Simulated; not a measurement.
# Gd2CuO4: parallel and opposed starts, part 2 of 4

A self-consistent run ends on one state, which hangs on the start. Several orders of Gd2CuO4 are therefore started and their energies compared.

Plane-wave spin-polarised DFT; first run at PBEsol with U = 6 eV on Cu d and U = 6 eV on Gd f; each input names its own settings.

So far. Step 2 (Start 1: ferro +++): The run ends ferromagnetic, with moments up to 6.84 μB; some typed moments fell under 0.15 μB.

### Step 3. Start 2: ferri ++−

Level of this step: PBEsol with U = 6 eV on Gd f and U = 6 eV on Cu d; plane-wave spin-polarised DFT, collinear, default PAW files, self-consistent single point.

Now an order with opposed moments, at the same cutoff and smearing.

The shells start from the occupation matrices of the lowest run so far, in the hope that the orders share one orbital state.

File input.yaml:

```yaml
crystal:
  lattice:
    - [-1.945, 1.945, 5.9]
    - [1.945, -1.945, 5.9]
    - [1.945, 1.945, -5.9]
  atoms:
    - { symbol: Gd, position: [0.35, 0.35, 0.0], spin: 7.0 }
    - { symbol: Gd, position: [0.65, 0.65, 0.0], spin: 7.0 }
    - { symbol: Cu, position: [0.0, 0.0, 0.0], spin: -1.0 }
    - { symbol: O, position: [0.75, 0.25, 0.5] }
    - { symbol: O, position: [0.25, 0.75, 0.5] }
    - { symbol: O, position: [0.5, 0.0, 0.5] }
    - { symbol: O, position: [0.0, 0.5, 0.5] }
magnetization:
  spin_polarized: true
kpoints:
  mp_grid: { grid: [10, 10, 10] }
hamiltonian:
  xc: pbesol
  hubbard:
    occupation_matrices:
      a0_more:
        matrix:
          - [0.998, 0.0, 0.0, 0.0, 0.0, 0.0, 0.0]
          - [0.0, 0.998, 0.0, 0.0, 0.0, 0.0, 0.0]
          - [0.0, 0.0, 0.998, 0.0, 0.0, 0.0, 0.0]
          - [0.0, 0.0, 0.0, 0.998, 0.0, 0.0, 0.0]
          - [0.0, 0.0, 0.0, 0.0, 0.998, 0.0, 0.0]
          - [0.0, 0.0, 0.0, 0.0, 0.0, 0.998, 0.0]
          - [0.0, 0.0, 0.0, 0.0, 0.0, 0.0, 0.998]
      a0_less:
        matrix:
          - [0.0066, 0.0, 0.0, 0.0, 0.0, 0.0, 0.0]
          - [0.0, 0.007, 0.0, 0.0, 0.0, 0.0002, 0.0]
          - [0.0, 0.0, 0.007, 0.0, 0.0, 0.0, -0.0002]
          - [0.0, 0.0, 0.0, 0.0228, 0.0, 0.0, 0.0]
          - [0.0, 0.0, 0.0, 0.0, 0.0053, 0.0, 0.0]
          - [0.0, 0.0002, 0.0, 0.0, 0.0, 0.0088, 0.0]
          - [0.0, 0.0, -0.0002, 0.0, 0.0, 0.0, 0.0088]
      a1_more:
        matrix:
          - [0.998, 0.0, 0.0, 0.0, 0.0, 0.0, 0.0]
          - [0.0, 0.998, 0.0, 0.0, 0.0, 0.0, 0.0]
          - [0.0, 0.0, 0.998, 0.0, 0.0, 0.0, 0.0]
          - [0.0, 0.0, 0.0, 0.998, 0.0, 0.0, 0.0]
          - [0.0, 0.0, 0.0, 0.0, 0.998, 0.0, 0.0]
          - [0.0, 0.0, 0.0, 0.0, 0.0, 0.998, 0.0]
          - [0.0, 0.0, 0.0, 0.0, 0.0, 0.0, 0.998]
      a1_less:
        matrix:
          - [0.0066, 0.0, 0.0, 0.0, 0.0, 0.0, 0.0]
          - [0.0, 0.007, 0.0, 0.0, 0.0, 0.0002, 0.0]
          - [0.0, 0.0, 0.007, 0.0, 0.0, 0.0, -0.0002]
          - [0.0, 0.0, 0.0, 0.0228, 0.0, 0.0, 0.0]
          - [0.0, 0.0, 0.0, 0.0, 0.0053, 0.0, 0.0]
          - [0.0, 0.0002, 0.0, 0.0, 0.0, 0.0088, 0.0]
          - [0.0, 0.0, -0.0002, 0.0, 0.0, 0.0, 0.0088]
      a2_more:
        matrix:
          - [0.9739, 0.0, 0.0, 0.0, 0.0]
          - [0.0, 0.9956, 0.0, 0.0, 0.0]
          - [0.0, 0.0, 0.9956, 0.0, 0.0]
          - [0.0, 0.0, 0.0, 0.81, 0.0]
          - [0.0, 0.0, 0.0, 0.0, 0.9967]
      a2_less:
        matrix:
          - [0.9737, 0.0, 0.0, 0.0, 0.0]
          - [0.0, 0.9956, 0.0, 0.0, 0.0]
          - [0.0, 0.0, 0.9956, 0.0, 0.0]
          - [0.0, 0.0, 0.0, 0.8092, 0.0]
          - [0.0, 0.0, 0.0, 0.0, 0.9967]
    sites:
      - { site: 0, l: f, u_eff: 6.0, starting_ns: [{ spin: up, occupation_matrix: a0_more }, { spin: down, occupation_matrix: a0_less }] }
      - { site: 1, l: f, u_eff: 6.0, starting_ns: [{ spin: up, occupation_matrix: a1_more }, { spin: down, occupation_matrix: a1_less }] }
      - { site: 2, l: d, u_eff: 6.0, starting_ns: [{ spin: up, occupation_matrix: a2_less }, { spin: down, occupation_matrix: a2_more }] }
    projectors: ortho-atomic
scf:
  occupations: { method: fermi_dirac, width: 0.05 }
  lower_state_search: "off"
checkpoint:
  write: ground.run
  compress: false
  write_wavefunctions: false
  write_every: 100000
```

The run is started by

```bash
$ dft run input.yaml --threads 8 --pin off --max-ram 15360MiB --backend cpu --events-out ev --progress --plain --runs-dir out
```

Numbers of over 12 decimals in the logs are rounded to 6 here.

What it wrote:

```text
basis.fft_grid_basis auto: the FFT boxes are laid along the combinations [[1, 0, 1], [0, 1, 1], [0, 0, 1]] of the cell's own vectors, 3.890, 3.890 and 6.510 Å long. The dense box has 27×27×45 points. Along the cell's own vectors, as sized, it would have 45×45×45, 2.78 times as many. Of the 16 symmetry operations that the crystal satisfies within crystal.symmetry.tolerance (time reversal apart; of a slab, those that k [...]
[...]
Crystal: 7 atoms, lattice volume = 89.279 Å³
Basis set: ecut = 420 eV, 1767 PW (Γ), FFT grids on a1+a3, a2+a3, a3
Bands: 57, of which v1, the nominal top of the filled ones, is band 40 counted from 1 (39 counted from 0)
Symmetry: 16 space group operations
[...]
k-points: 102 of 1000
[...]
Starting moments: Σ|m| = 15 μB on 3 of 7 sites
[...]
SCF iter   1: F=—  HF=-27296.685042 eV  |F-HF|=—  |Δ(HF+E_count)|=         —  Δρ=9.18e-2 (↑5.78e-2 ↓9.18e-2)  dr2=1.24e1  dr2_m=2.05e0  M=13.704 μB ∫|m|=14.287 μB  β_m=0.30  ethr=3.10e-3  ⟨swp⟩=5.8  Hψ=37505  notcnv=0  defer=199
[...]
SCF iter   8: F=—  HF=-27294.849541 eV  |F-HF|=—  |Δ(HF+E_count)|=   6.13e-3  Δρ=9.10e-3 (↑7.54e-3 ↓9.10e-3)  dr2=7.79e-3  dr2_m=5.32e-2  M=13.914 μB ∫|m|=14.275 μB  β_m=0.30  ethr=2.48e-5  ⟨swp⟩=2.0  Hψ=17759  notcnv=0  defer=1069
[...]
spin-set hold released at iteration 8 (site moments contracting): the magnetisation degrees of freedom join the quasi-Newton model from the next iteration; the mixer history was flushed
SCF iter   9: F=—  HF=-27294.857638 eV  |F-HF|=—  |Δ(HF+E_count)|=   8.10e-3  Δρ=6.87e-3 (↑5.39e-3 ↓6.87e-3)  dr2=6.12e-3  dr2_m=2.86e-2  M=13.918 μB ∫|m|=14.273 μB  β_m=0.65  ethr=9.86e-6  ⟨swp⟩=1.6  Hψ=12627  notcnv=0  defer=1064
[...]
SCF iter  21: F=-27294.867567 eV  HF=-27294.867567 eV  |F-HF|=4.75e-9  |Δ(HF+E_count)|=   1.39e-9  Δρ=1.85e-6 (↑1.85e-6 ↓1.19e-6)  dr2=5.55e-9  dr2_m=1.33e-10  M=13.983 μB ∫|m|=14.212 μB  ethr=1.48e-11  ⟨swp⟩=1.2  Hψ=29380  notcnv=0
SCF 1 converged in 21 iterations: F = -27294.867567 eV  dr2 = 5.55e-9
[...]
SCF converged after 21 iterations
an eigenvalue changed by more than its tolerance at an iteration that met the thresholds in force, so the SCF went on 1 time: the last check found none over its tolerance
Magnetization: 13.9833 μB (46.4917 up, 32.5083 down)
Absolute magnetization: 14.2126 μB (∫|ρ↑−ρ↓|, with the PAW one-centre terms)
[...]
Per-site moments (μB) at R_I (Å): [(6.842241, 0.938419), (6.842241, 0.938419), (-0.00147151, 0.802313), (-0.034893, 0.938419), (-0.034893, 0.938419), (-0.017520, 0.802313), (-0.017520, 0.802313)]
Free energy (F): -27294.867567 eV
[...]
Internal energy: -27294.860683 eV  (E = F + TS)
E sigma→0 (E₀):  -27294.864125 eV
Entropy (-TS):   -0.006885 eV (-0.984 meV/atom)
Fermi energy:    11.988920 eV
[...]
--- Specified on-site occupations, and those of the state reported ---
  electrons in the specified blocks: 23.6472 specified, 23.6594 found
  site 1 (l=f) ↑: largest change of an orbital's occupation 0.0012; electrons 6.9860 specified, 6.9923 found; spectral distance 0.0025
[...]
site 0 (l=f) ↓: largest change of an orbital's occupation 0.0001; electrons 0.0663 specified, 0.0662 found; spectral distance 0.0001
[...]
site 2 (l=d) ↑: largest change of an orbital's occupation 0.0001; electrons 4.7708 specified, 4.7707 found; spectral distance 0.0001
  site 2 (l=d) ↓: largest change of an orbital's occupation 0.0001; electrons 4.7718 specified, 4.7718 found; spectral distance 0.0001
Occupation matrices written to <dir>
```

Wall time 16 s (8 threads of Arm Neoverse V2, shared host); peak memory 1.3 GiB.

Site moment by atom:

```
atom  site moment (μB)
 Gd1              6.84
 Gd2              6.84
 Cu3              0.00
  O4             -0.03
  O5             -0.03
  O6             -0.02
  O7             -0.02
```

The run ends ferromagnetic, with moments up to 6.84 μB; some typed moments fell under 0.15 μB.

### Step 4. Order 3, typed as antiferro q=(1/2,1/2,1/2) +−+−+−

Wavevectors q are in fractions of the reciprocal vectors of the first cell as typed.

The shells start from the occupation matrices of the lowest run so far, in the hope that the orders share one orbital state.

This order needs a doubled cell of 14 atoms.

input.yaml: that of step 3 with these lines changed.

```diff
@@ -2,12 +2,19 @@
   lattice:
-    - [-1.945, 1.945, 5.9]
-    - [1.945, -1.945, 5.9]
-    - [1.945, 1.945, -5.9]
+    - [-3.89, 3.89, 11.8]
+    - [0.0, 0.0, 11.8]
+    - [0.0, 3.89, 0.0]
   atoms:
-    - { symbol: Gd, position: [0.35, 0.35, 0.0], spin: 7.0 }
-    - { symbol: Gd, position: [0.65, 0.65, 0.0], spin: 7.0 }
-    - { symbol: Cu, position: [0.0, 0.0, 0.0], spin: -1.0 }
-    - { symbol: O, position: [0.75, 0.25, 0.5] }
-    - { symbol: O, position: [0.25, 0.75, 0.5] }
+    - { symbol: Gd, position: [0.0, 0.35, 0.0], spin: 7.0 }
+    - { symbol: Gd, position: [0.5, 0.35, 0.0], spin: -7.0 }
+    - { symbol: Gd, position: [0.0, 0.65, 0.0], spin: 7.0 }
+    - { symbol: Gd, position: [0.5, 0.65, 0.0], spin: -7.0 }
+    - { symbol: Cu, position: [0.0, 0.0, 0.0], spin: 1.0 }
+    - { symbol: Cu, position: [0.5, 0.0, 0.0], spin: -1.0 }
+    - { symbol: O, position: [0.0, 0.25, 0.5] }
+    - { symbol: O, position: [0.5, 0.25, 0.5] }
+    - { symbol: O, position: [0.5, 0.75, 0.5] }
+    - { symbol: O, position: [0.0, 0.75, 0.5] }
+    - { symbol: O, position: [0.0, 0.0, 0.5] }
     - { symbol: O, position: [0.5, 0.0, 0.5] }
+    - { symbol: O, position: [0.5, 0.5, 0.5] }
     - { symbol: O, position: [0.0, 0.5, 0.5] }
@@ -16,3 +23,3 @@
 kpoints:
-  mp_grid: { grid: [10, 10, 10] }
+  mp_grid: { grid: [5, 10, 10] }
 hamiltonian:
@@ -73,4 +80,7 @@
       - { site: 0, l: f, u_eff: 6.0, starting_ns: [{ spin: up, occupation_matrix: a0_more }, { spin: down, occupation_matrix: a0_less }] }
-      - { site: 1, l: f, u_eff: 6.0, starting_ns: [{ spin: up, occupation_matrix: a1_more }, { spin: down, occupation_matrix: a1_less }] }
-      - { site: 2, l: d, u_eff: 6.0, starting_ns: [{ spin: up, occupation_matrix: a2_less }, { spin: down, occupation_matrix: a2_more }] }
+      - { site: 1, l: f, u_eff: 6.0, starting_ns: [{ spin: up, occupation_matrix: a0_less }, { spin: down, occupation_matrix: a0_more }] }
+      - { site: 2, l: f, u_eff: 6.0, starting_ns: [{ spin: up, occupation_matrix: a1_more }, { spin: down, occupation_matrix: a1_less }] }
+      - { site: 3, l: f, u_eff: 6.0, starting_ns: [{ spin: up, occupation_matrix: a1_less }, { spin: down, occupation_matrix: a1_more }] }
+      - { site: 4, l: d, u_eff: 6.0, starting_ns: [{ spin: up, occupation_matrix: a2_more }, { spin: down, occupation_matrix: a2_less }] }
+      - { site: 5, l: d, u_eff: 6.0, starting_ns: [{ spin: up, occupation_matrix: a2_less }, { spin: down, occupation_matrix: a2_more }] }
     projectors: ortho-atomic
```

What it wrote:

```text
[...]
Crystal: 14 atoms, lattice volume = 178.559 Å³
Basis set: ecut = 420 eV, 3527 PW (Γ)
Bands: 113, of which v1, the nominal top of the filled ones, is band 79 counted from 1 (78 counted from 0)
Symmetry: 16 space group operations
[...]
k-points: 63 of 500
[...]
Starting moments: Σ|m| = 30 μB on 6 of 14 sites
[...]
Free energy (F): -54589.743134 eV
[...]
Internal energy: -54589.730209 eV  (E = F + TS)
E sigma→0 (E₀):  -54589.736671 eV
Entropy (-TS):   -0.012925 eV (-0.923 meV/atom)
Fermi energy:    11.976479 eV
[...]
--- Specified on-site occupations, and those of the state reported ---
  electrons in the specified blocks: 47.2944 specified, 47.3198 found
[...]
and 4 further, of a largest change up to 0.0002
Occupation matrices written to <dir>
[key lines of the parts left out:]
SCF converged after 20 iterations
Magnetization: 0.0000 μB (79.0000 up, 79.0000 down)
```

Elapsed: 22 s, on 8 threads; peak memory 2.8 GiB.

Site moment by atom:

```
atom  site moment (μB)
 Gd1              6.84
 Gd2             -6.84
 Gd3              6.84
 Gd4             -6.84
 Cu5              0.00
 Cu6              0.00
  O7              0.00
  O8              0.00
  O9              0.00
 O10              0.00
 O11              0.02
 O12             -0.02
 O13              0.02
 O14             -0.02
```

The run ends antiferromagnetic, with moments up to 6.84 μB; some typed moments fell under 0.15 μB, 0.570 meV an atom below the first run in free energy.

### Step 5. Run 4 (antiferro q=(0,0,1/2) +−−++−)

The density is converged from the given moments; the state reached depends on that start.

The shells start from the occupation matrices of the lowest run so far, in the hope that the orders share one orbital state.

This order needs a doubled cell of 14 atoms.

This run holds the same structure in another cell (a 13.019 → 6.510 Å, b 11.800 → 6.510 Å, c 3.890 → 13.019 Å, α 90.0 → 145.2°, β 72.6 → 145.2°, γ 25.0 → 50.0°).

File input.yaml:

```yaml
crystal:
  lattice:
    - [-1.945, 1.945, 5.9]
    - [1.945, -1.945, 5.9]
    - [3.89, 3.89, -11.8]
  atoms:
    - { symbol: Gd, position: [0.35, 0.35, 0.0], spin: 7.0 }
    - { symbol: Gd, position: [0.35, 0.35, 0.5], spin: -7.0 }
    - { symbol: Gd, position: [0.65, 0.65, 0.0], spin: -7.0 }
    - { symbol: Gd, position: [0.65, 0.65, 0.5], spin: 7.0 }
    - { symbol: Cu, position: [0.0, 0.0, 0.0], spin: 1.0 }
    - { symbol: Cu, position: [0.0, 0.0, 0.5], spin: -1.0 }
    - { symbol: O, position: [0.75, 0.25, 0.25] }
    - { symbol: O, position: [0.75, 0.25, 0.75] }
    - { symbol: O, position: [0.25, 0.75, 0.25] }
    - { symbol: O, position: [0.25, 0.75, 0.75] }
    - { symbol: O, position: [0.5, 0.0, 0.25] }
    - { symbol: O, position: [0.5, 0.0, 0.75] }
    - { symbol: O, position: [0.0, 0.5, 0.25] }
    - { symbol: O, position: [0.0, 0.5, 0.75] }
magnetization:
  spin_polarized: true
kpoints:
  mp_grid: { grid: [10, 10, 5] }
hamiltonian:
  xc: pbesol
  hubbard:
    occupation_matrices:
      a0_more:
        matrix:
          - [0.998, 0.0, 0.0, 0.0, 0.0, 0.0, 0.0]
          - [0.0, 0.998, 0.0, 0.0, 0.0, 0.0, 0.0]
          - [0.0, 0.0, 0.998, 0.0, 0.0, 0.0, 0.0]
          - [0.0, 0.0, 0.0, 0.998, 0.0, 0.0, 0.0]
          - [0.0, 0.0, 0.0, 0.0, 0.998, 0.0, 0.0]
          - [0.0, 0.0, 0.0, 0.0, 0.0, 0.998, 0.0]
          - [0.0, 0.0, 0.0, 0.0, 0.0, 0.0, 0.998]
      a0_less:
        matrix:
          - [0.0066, 0.0, 0.0, 0.0, 0.0, 0.0, 0.0]
          - [0.0, 0.007, 0.0, 0.0, 0.0, 0.0002, 0.0]
          - [0.0, 0.0, 0.007, 0.0, 0.0, 0.0, -0.0002]
          - [0.0, 0.0, 0.0, 0.023, 0.0, 0.0, 0.0]
          - [0.0, 0.0, 0.0, 0.0, 0.0053, 0.0, 0.0]
          - [0.0, 0.0002, 0.0, 0.0, 0.0, 0.0089, 0.0]
          - [0.0, 0.0, -0.0002, 0.0, 0.0, 0.0, 0.0089]
      a1_more:
        matrix:
          - [0.998, 0.0, 0.0, 0.0, 0.0, 0.0, 0.0]
          - [0.0, 0.998, 0.0, 0.0, 0.0, 0.0, 0.0]
          - [0.0, 0.0, 0.998, 0.0, 0.0, 0.0, 0.0]
          - [0.0, 0.0, 0.0, 0.998, 0.0, 0.0, 0.0]
          - [0.0, 0.0, 0.0, 0.0, 0.998, 0.0, 0.0]
          - [0.0, 0.0, 0.0, 0.0, 0.0, 0.998, 0.0]
          - [0.0, 0.0, 0.0, 0.0, 0.0, 0.0, 0.998]
      a1_less:
        matrix:
          - [0.0066, 0.0, 0.0, 0.0, 0.0, 0.0, 0.0]
          - [0.0, 0.007, 0.0, 0.0, 0.0, 0.0002, 0.0]
          - [0.0, 0.0, 0.007, 0.0, 0.0, 0.0, -0.0002]
          - [0.0, 0.0, 0.0, 0.023, 0.0, 0.0, 0.0]
          - [0.0, 0.0, 0.0, 0.0, 0.0053, 0.0, 0.0]
          - [0.0, 0.0002, 0.0, 0.0, 0.0, 0.0089, 0.0]
          - [0.0, 0.0, -0.0002, 0.0, 0.0, 0.0, 0.0089]
      a2_more:
        matrix:
          - [0.9738, 0.0, 0.0, 0.0, 0.0]
          - [0.0, 0.9956, 0.0, 0.0, 0.0]
          - [0.0, 0.0, 0.9956, 0.0, 0.0]
          - [0.0, 0.0, 0.0, 0.8097, 0.0]
          - [0.0, 0.0, 0.0, 0.0, 0.9967]
      a2_less:
        matrix:
          - [0.9739, 0.0, 0.0, 0.0, 0.0]
          - [0.0, 0.9956, 0.0, 0.0, 0.0]
          - [0.0, 0.0, 0.9956, 0.0, 0.0]
          - [0.0, 0.0, 0.0, 0.8087, 0.0]
          - [0.0, 0.0, 0.0, 0.0, 0.9967]
    sites:
      - { site: 0, l: f, u_eff: 6.0, starting_ns: [{ spin: up, occupation_matrix: a0_more }, { spin: down, occupation_matrix: a0_less }] }
      - { site: 1, l: f, u_eff: 6.0, starting_ns: [{ spin: up, occupation_matrix: a0_less }, { spin: down, occupation_matrix: a0_more }] }
      - { site: 2, l: f, u_eff: 6.0, starting_ns: [{ spin: up, occupation_matrix: a1_less }, { spin: down, occupation_matrix: a1_more }] }
      - { site: 3, l: f, u_eff: 6.0, starting_ns: [{ spin: up, occupation_matrix: a1_more }, { spin: down, occupation_matrix: a1_less }] }
      - { site: 4, l: d, u_eff: 6.0, starting_ns: [{ spin: up, occupation_matrix: a2_more }, { spin: down, occupation_matrix: a2_less }] }
      - { site: 5, l: d, u_eff: 6.0, starting_ns: [{ spin: up, occupation_matrix: a2_less }, { spin: down, occupation_matrix: a2_more }] }
    projectors: ortho-atomic
scf:
  occupations: { method: fermi_dirac, width: 0.05 }
  lower_state_search: "off"
checkpoint:
  write: ground.run
  compress: false
  write_wavefunctions: false
  write_every: 100000
```

What it wrote:

```text
[...]
Crystal: 14 atoms, lattice volume = 178.559 Å³
Basis set: ecut = 420 eV, 3489 PW (Γ), FFT grids on a1+a2+a3, a2, −a1+a2
Bands: 113, of which v1, the nominal top of the filled ones, is band 79 counted from 1 (78 counted from 0)
Symmetry: 4 space group operations
[...]
k-points: 93 of 500 (time reversal used)
[...]
Free energy (F): -54589.868478 eV
[...]
Internal energy: -54589.867536 eV  (E = F + TS)
E sigma→0 (E₀):  -54589.868007 eV
Entropy (-TS):   -0.000942 eV (-0.067 meV/atom)
Fermi energy:    12.162775 eV
[...]
--- Specified on-site occupations, and those of the state reported ---
  electrons in the specified blocks: 47.2946 specified, 47.0995 found
[...]
and 4 further, of a largest change up to 0.0002
Occupation matrices written to <dir>
[key lines of the parts left out:]
SCF converged after 23 iterations
Magnetization: 0.0000 μB (79.0000 up, 79.0000 down)
```

The job ended after 58 s (8 threads; peak memory 3.2 GiB; 7.5 min of CPU time).

The program warns that the typed orbital occupations were not kept in this run.

The run ends antiferromagnetic, with moments up to 6.84 μB, 9.52 meV an atom below the first run in free energy.

[end of part 2 of 4]

[Logs and program files are shortened in this print: banners, set-up blocks, solver, clock and traceback lines can be left out without a mark of their own.]

[Logs are printed without paths, hosts, clocks, repeated set-up lines and the standing remarks that a program may print on its own settings, such as how far it seeks lower states.]

[Hosts, paths, dates, database ids (printed as entryN), source tags and the programs' standing remarks are cut or masked in the printed files.]

[Where a cell is said to come from a database of computed structures, the database is the Materials Project.]
